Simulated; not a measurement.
# The substitutional impurity La_Ca in CaO (Fm-3m) at charge −1, part 2 of 2

How does the lattice of CaO (Fm-3m) respond to La_Ca at charge −1, and which states lie at the filling edge? The model is a cell of 54 host atoms with 1 Ca taken out and 1 La put in.

Plane-wave PAW DFT, r2SCAN; relaxation and single points of a defect supercell at fixed charge in a uniform background.

So far: Set-up; Geometry, r2SCAN.

**3. Single point**

Level of this step: plane-wave PAW DFT, r2SCAN; single point of a charged defect supercell on the structure relaxed with r2SCAN; PAW set soft_1.

Defect states can disperse in a cell of this size, so the energy is taken again at a 2×2×2 shifted mesh, on the relaxed structure. This run also reports how far each state near the gap is spread.

The sampling is now a 2×2×2 shifted mesh.

Input file qm1.point/input.yaml:

```yaml
crystal:
  checkpoint: "../qm1.relax.run"
  host: checkpoint
total_charge: -1
basis:
  ecutwfc: 500
  xc_grid: 2
hamiltonian:
  xc: r2scan
  pseudopotentials: { kind: paw, paw: { folder: soft_1 } }
kpoints:
  mp_grid: { grid: [2, 2, 2], shift: [0.5, 0.5, 0.5] }
scf:
  occupations: { method: fermi_dirac, width: 0.01 }
  max_iter: 60
output:
  forces: true
  eigenvalues: true
  charged_corrections:
    epsilon: 3.85
    static_epsilon: 16.67
    defect_position: [0.666667, 0.666667, 0.333333]
  eigenstates: { localisation: true }
  populations: true
  band_densities: [{ bands: [v1, v1] }, { bands: [c1, c1] }]
  write_density: true
  write_potential: true
  volumetric_format: npy
checkpoint:
  read: "../qm1.relax.run"
  write: "../qm1.point.run"
  compress: false
  write_wavefunctions: false
  write_every: 100000
```

Launch:

```sh
> dft run input.yaml --threads 4 --pin off --max-ram 7536MiB --backend cpu --events-out ev --progress --plain --runs-dir out
```

Numbers of over 12 decimals in the logs are rounded to 6 here.

The program printed:

```text
[...]
crystal.checkpoint: the structure is that of <dir>, a `relax` run, at its step 8: its result, under r2scan at a charge of -1 e; 54 atoms read, 0 with a starting moment; crystal.structure_sha256 for this input is
La: projections on atomic orbitals take those of the free atom [Kr 4d10] 4f0 5s2 5p6 5d1 6s2, of charge +0.00 (hamiltonian.pseudopotentials.projection_atoms); the dataset's partial waves leave at most 1.9e-5 of an orbital's norm unspanned inside its sphere
[...]
Crystal: 54 atoms, lattice volume = 744.345 Å³
Basis set: ecut = 500 eV, 18883 PW (Γ), exchange–correlation on 150×150×150 points (8 copies of the dense FFT grid, shifted against one another)
Bands: 271, of which v1, the nominal top of the filled ones, is band 217 counted from 1 (216 counted from 0)
Symmetry: 1 space group operations
[...]
k-points: 4 of 8 (time reversal used)
[...]
Stability of the state it starts from, as read at its close in the unpolarized treatment: not read negative (Ritz values of 1 − χ₀K, real part plus size of imaginary part, from 1.1 to 2.2, by its mixing steps under no symmetry)
[...]
SCF iter   8: F=-69070.171743 eV  HF=-69070.171743 eV  |F-HF|=2.41e-8  |Δ(HF+E_count)|=   1.56e-8  Δρ=2.58e-6  dr2=3.91e-8  dr2_τ=5.12e-9  ethr=2.30e-11  ⟨swp⟩=8.0  Hψ=5873  notcnv=0
SCF 1 converged in 8 iterations: F = -69070.171743 eV  dr2 = 3.91e-8
[...]
SCF converged after 8 iterations
Free energy (F): -69070.171743 eV
[...]
Internal energy: -69070.171476 eV  (E = F + TS)
E sigma→0 (E₀):  -69070.171610 eV
Entropy (-TS):   -0.000267 eV (-0.005 meV/atom)
Fermi energy:    12.077476 eV
[...]
--- Forces (eV/Å), atoms counted from 1 ---
  atom   1  Ca     0.03035217     0.02851259    -0.01954128
  atom   2  O     -0.02422130    -0.03055832     0.02120475
  [... 12 atoms left out ...]
  atom  15  Ca    -0.19423511     0.12044129     0.12063705
  [... 12 atoms left out ...]
  atom  28  O     -0.11921092    -0.11684422     0.13656579
  [... 3 atoms left out ...]
  atom  32  O     -0.11831469     0.13831109    -0.11631083
  [... 1 atom left out ...]
  atom  34  O     -0.15648439     0.11494876     0.11463529
  [... 9 atoms left out ...]
  atom  44  O      0.16225137    -0.11477221    -0.11598127
  atom  45  Ca    -0.12245924     0.19605166    -0.12589299
  atom  46  O      0.11360478    -0.13876731     0.12550309
  [... 3 atoms left out ...]
  atom  50  O      0.11477506     0.12359710    -0.13741374
  atom  51  La    -0.00470606    -0.00056710    -0.00117464
  [... 1 atom left out ...]
  atom  53  Ca     0.12816360     0.12827039    -0.19385382
  [... 1 atom left out ...]
  max |Σ_I F_I| component: 2.30e-2 eV/Å
--- Charged-cell corrections in eV (Makov–Payne, q = -1.000 e, ε = 3.850 of the electrons, 16.670 with the ions) ---
[...]
E_corr1          = +0.595995  (monopole, q²α_M/2εL)
  F Makov-Payne    = n/a  (the rows are of the electrons' constant alone; dft place-levels tells what screens the charge)
[...]
--- Band table (eV) ---
[...]
[... further k-points left out ...]
--- Löwdin populations: 54 sites ---
  site symbol       q [e]
     0     Ca      8.3340
     1      O      7.3680
  [... 12 atoms left out ...]
    14     Ca      8.3225
  [... 12 atoms left out ...]
    27      O      7.1764
  [... 3 atoms left out ...]
    31      O      7.1766
  [... 1 atom left out ...]
    33      O      7.1776
  [... 9 atoms left out ...]
    43      O      7.1777
    44     Ca      8.3226
    45      O      7.1763
  [... 3 atoms left out ...]
    49      O      7.1762
    50     La     10.7543
  [... 1 atom left out ...]
    52     Ca      8.3226
  [... 1 atom left out ...]
  spilling = 0.020597 (of n_electrons = 434.000000)
--- Band densities, each state counted as filled ---
  window                                       electrons  max residual (eV)  cut levels
  bands: [v1, v1]                               2.000000             1.2e-9           0
  bands: [c1, c1]                               2.000000             2.3e-4           1
```

The job ended after 1.7 min (4 threads of Arm Neoverse V2, shared host; peak memory 4.8 GiB; 6.5 min of CPU time).

In the SCF lines HF is the Harris–Foulkes energy and dr2 the Hartree energy of the density residual, in eV; the loop may stop once dr2 is under the threshold and the program's other checks hold. Hψ counts applications of the Hamiltonian.

Under r2SCAN at a 2×2×2 shifted mesh the largest force component on this structure is 0.20 eV/Å, so it isn't at rest in these settings.

From eigenstates.tsv, first k-point; energies on the run's zero. The participation number counts the atoms that a state is spread over, of 54; bands count from 0.

```csv
spin,band,energy (eV),occupation,participation,largest share on,share
both,211,7.282,2.00,15.0,O6,0.15
both,212,7.292,2.00,19.4,O40,0.07
both,213,7.406,2.00,25.9,O54,0.06
both,214,7.543,2.00,27.0,O16,0.05
both,215,7.543,2.00,27.0,O54,0.05
both,216,12.022,1.99,26.6,La51,0.14
both,217,12.140,0.00,28.3,La51,0.13
both,218,12.140,0.00,28.3,La51,0.13
both,219,12.582,0.00,27.0,La51,0.14
both,220,12.716,0.00,41.5,La51,0.04
both,221,12.717,0.00,41.5,La51,0.04
```

Under r2SCAN at the first k-point of a 2×2×2 shifted mesh, the highest filled state is spread over 27 of 54 atoms, and the lowest empty one, 0.12 eV above it, is spread over 28 of 54 atoms.

Valence electrons by atom (Löwdin), nearest atoms first, with the excess over far atoms of the same element, which can also hold differences between inequivalent host sites (the log counts sites from 0):

```csv
atom,distance from the centre (Å),electrons,excess
La51,0.00,10.754,-
O46,2.46,7.176,-0.191
O50,2.46,7.176,-0.191
O44,2.46,7.178,-0.190
O28,2.46,7.176,-0.191
O32,2.46,7.177,-0.191
O34,2.47,7.178,-0.190
Ca15,3.40,8.323,-0.013
```

Smooth density of the highest filled band in the ac plane at fractional y = 0.667, through the centre, with atoms of Ca and La within 0.45 Å of it.

Ten steps, logarithmic in the rise over the least value, from '_' (0.14 × 1e-2 Å⁻³) to '@' (3.60 × 1e-2 Å⁻³), each cell a mean:
```
******==::....--++++++++==::....::==**####**==::....::==++
++****++--::::::--==++++==::......--++####**==..____..::--
--==++==----::::..::::--::......::::--==**++==..________..
..::----------::::..__________..::--------==--::__________
....::::----====--::..________..--======--::::::..........
--::::::::--==****++--..______..--**##**==::::....::--====
++==--....::==**##**++--..__....--++####**==::....::==++++
++++==::....--++******++--::::::--++**##**++--::....--++++
++++==--____..--==++****++==------++********==--::::--==++
==++==--..____..::==******++========++**##**==::::::::--==
::----::________..::==++++++++++++++++******++::....::::::
..........______....--==++++************####**==::....::::
::......::::....::::----==++**##########%%%%##**++--::::--
==--::::::--==============++**##%%%%%%%%@@@@%%##**++++==++
**++==::--==++##******++==++**##%%%%####@@@@@@%%##**##****
####**==----++######**********##%%##++==++%%@@%%##****##**
**####**==----==******####**##%%@@@@%%++++##%%##**++++++**
++++**++==--::::--++++++******##%%@@@@%%##%%%%##**++====++
----::----::::....--------==++**##%%%%%%##%%%%##**++====--
::....__............::::..::--++**########**####**++++==--
::..________..::::....::::....--++******++++++****++++==--
--::________::--==----::::::..::==**##**++======++++****++
++==::______::==++++++==::::::::==++**##**==----====******
**++==::____::==++++++++--::..::==********++==::::--==****
```
Columns run along a (10.2 Å), rows up along c (10.2 Å). Atoms in or near the plane, at fractional coordinates: Ca at (0.00, 0.00), Ca at (0.00, 0.33), Ca at (0.00, 0.67), Ca at (0.33, 0.00), Ca at (0.33, 0.33), Ca at (0.33, 0.67), Ca at (0.66, 0.00), La at (0.67, 0.33), Ca at (0.67, 0.67).

Smooth density of the lowest empty band in the ac plane at fractional y = 0.667, through the centre, with atoms of Ca and La within 0.45 Å of it.

Ten steps, logarithmic in the rise over the least value, from '_' (0.001 Å⁻³) to '@' (0.054 Å⁻³), each cell a mean:
```
++++++--..____::--==----::......::==**##**++--::....::--==
==++++==::______::------::..__....--++####**--::........--
::------..________......______..::::--++++++--....____....
..........____..______________..::------==----..__________
__________..::::::....________..--======----::..______....
::..______..--==++==::..........--++****==--::..____..::::
==--..____..--++**++==::........--++####**==::..__..::----
====--..__..::==++++++==--::..::--++******++--......::----
------::____..::====++++==--------==******++==::::..::--==
----::..______..::--++++++==========++**##++==::::::::::--
......________....::--==++++++++++++++******++--::::::::..
..____________......::==++++**********######**==--::::::..
................::::----==++**##%%%%##%%%%####**++--::::::
--::::::::----============++**%%%%%%%%%%@@@@%%##**++======
++++==----==++****++++++++++**##%%%%####@@@@@@%%##******++
**##**==----++####************##%%%%++==**@@@@%%##****##**
**####**==----++********##**##%%@@@@%%++++##%%##****++****
++++++++==--::----++++++++****##%%@@@@%%##%%%%%%**++++====
----::::::::......::------==++**##%%%%%%%%%%%%%%##**++==--
::......__________..::::::::==++**##############****++==--
::....__________......::::..::--++****************++++==--
--....________..::::::::::::::::--**##**++++++++++++++++==
==--::..____..::----==--::::::::--++******====----==++++++
++==--::____..--========::....::--++******++--::::::--==++
```
Columns run along a (10.2 Å), rows up along c (10.2 Å). Atoms in or near the plane, at fractional coordinates: Ca at (0.00, 0.00), Ca at (0.00, 0.33), Ca at (0.00, 0.67), Ca at (0.33, 0.00), Ca at (0.33, 0.33), Ca at (0.33, 0.67), Ca at (0.66, 0.00), La at (0.67, 0.33), Ca at (0.67, 0.67).

Valence density in the ac plane at fractional y = 0.667, through the centre, with atoms of Ca and La within 0.45 Å of it. It is the smooth field of the valence electrons, not physical close to the nuclei.

Values in e/Å³, 13 rows by 16 columns, each cell a mean:
```
4.2 1.7 0.1 0.1 0.8 3.6 2.5 0.3 0.1 0.4 2.9 3.5 0.6 0.1 0.1 1.7
0.3 0.3 0.1 0.1 0.1 0.2 0.3 0.1 0.1 0.1 0.1 0.3 0.2 0.1 0.1 0.1
0.1 0.1 0.1 0.1 0.3 0.2 0.1 0.1 0.1 0.2 0.2 0.1 0.1 0.1 0.2 0.3
2.3 0.3 0.1 0.3 2.8 3.3 0.6 0.1 0.1 1.4 3.6 1.4 0.1 0.1 0.7 3.3
5.1 1.4 0.1 0.1 1.8 5.1 2.5 0.2 0.1 0.7 4.2 4.3 0.7 0.1 0.3 3.1
0.9 0.6 0.1 0.1 0.1 0.6 0.7 0.2 0.1 0.1 0.4 1.0 0.4 0.1 0.1 0.2
0.1 0.1 0.1 0.1 0.1 0.1 0.1 0.1 0.1 0.2 0.2 0.1 0.1 0.1 0.1 0.1
1.1 0.1 0.1 0.3 1.5 1.4 0.2 0.1 0.3 1.1 1.3 0.7 0.2 0.1 0.5 2.0
5.2 1.1 0.1 0.2 2.7 5.7 2.2 0.2 0.2 1.2 1.7 1.6 0.7 0.1 0.5 4.0
2.1 1.1 0.1 0.1 0.4 2.0 1.8 0.3 0.1 0.3 1.1 1.4 0.9 0.2 0.1 0.6
0.1 0.1 0.1 0.1 0.1 0.1 0.1 0.1 0.1 0.1 0.1 0.3 0.2 0.1 0.1 0.1
0.3 0.1 0.1 0.2 0.7 0.5 0.1 0.1 0.1 0.5 0.7 0.2 0.1 0.1 0.3 0.7
3.9 0.6 0.1 0.3 2.9 4.9 1.4 0.1 0.1 1.7 5.1 2.5 0.2 0.1 0.6 4.0
```
Columns run along a (10.2 Å), rows up along c (10.2 Å). Atoms in or near the plane, at fractional coordinates: Ca at (0.00, 0.00), Ca at (0.00, 0.33), Ca at (0.00, 0.67), Ca at (0.33, 0.00), Ca at (0.33, 0.33), Ca at (0.33, 0.67), Ca at (0.66, 0.00), La at (0.67, 0.33), Ca at (0.67, 0.67).

From the caveats of place-levels on the r2SCAN run of this state at a 2×2×2 shifted mesh, each cut to its opening words:

- charge −1: it parts from the run at its places by a charge that spreads by about 2.7 Å along one vector (1.4 Å or more is wide), by its potential at epsilon 3.85, taken [...]
- charge −1: a band-filling correction moves a carrier to the host's band edge, which changes its energy by -0.080 eV
- charge −1: its alignment with the host at atomic sites is doubtful: the cell is too small to show whether the defect's potential has decayed: take a larger one
- charge −1: the host's ions (past the first shell or, of a walk that freed a part, those that it held) aren't shown at rest: they stand up to 0.041 Å off their sites, 0.63 [...]

**4. Results**

| Item | Value |
| --- | --- |
| charge | −1 |
| total moment | none, the run has no spin polarisation |
| energy gained in the first finished relaxation of this state as set up | 0.72 eV, from the randomly displaced start |
| largest displacement from the ideal sites | 0.07 Å |
| neighbours of La51 | O 2.46, O 2.46, O 2.46, O 2.46, O 2.46, O 2.46 Å |
| move of La51 off its site | 0.00 Å |
| highest filled state at the first k-point | spread over 27 of 54 atoms |
| lowest empty state at the first k-point | 0.12 eV above it, spread over 28 of 54 atoms |

**Reading.** At charge −1 the cell relaxes by 0.72 eV from its start (a figure that depends in part on that start) in its first finished relaxation; after the last one (r2SCAN) atoms stand up to 0.07 Å from the ideal sites; at the first k-point the highest filled state is spread over 27 of 54 atoms and the lowest empty one lies 0.12 eV above it. place-levels (r2SCAN) holds charge −1 at 0 μB (lowest) and 2 μB (0.25 eV over the lowest), and puts (0/−1) at 4.31 eV (with band filling) above the valence top, with a gap of 4.20 eV. The energy fell by 0.718 eV from the randomly displaced start; against the sites as typed, O44 ends farthest off, by 0.07 Å, once the mean shift is taken out. Against a neutral run at the same places, place-levels reads the difference in charge as wide (2.69 Å where it is widest against the cell, wide from 1.44 Å); the carrier so read can be that of either run. Under r2SCAN at a 2×2×2 shifted mesh, the place-levels run that reads this state adds a band-filling term of -0.08 eV, which it does where it finds carriers beyond a band edge of the host. What this leaves open: r2SCAN makes the gap too small and tends to spread out bound carriers; spin–orbit coupling, which can matter with heavy atoms, is left out; force components of up to 0.20 eV/Å remain in a run at the final settings.

[Logs are printed without paths, hosts, clocks, repeated set-up lines and the standing remarks that a program may print on its own settings, such as how far it seeks lower states.]

[Hosts, paths, dates, database ids (printed as entryN), source tags and the programs' standing remarks are cut or masked in the printed files.]

[A defect's name tells the site on which it was built; relaxed atoms can leave that site.]

[For some hosts the program warned that the k-mesh of the response run may be too coarse for force constants and the static dielectric constant; such warnings are not shown here.]
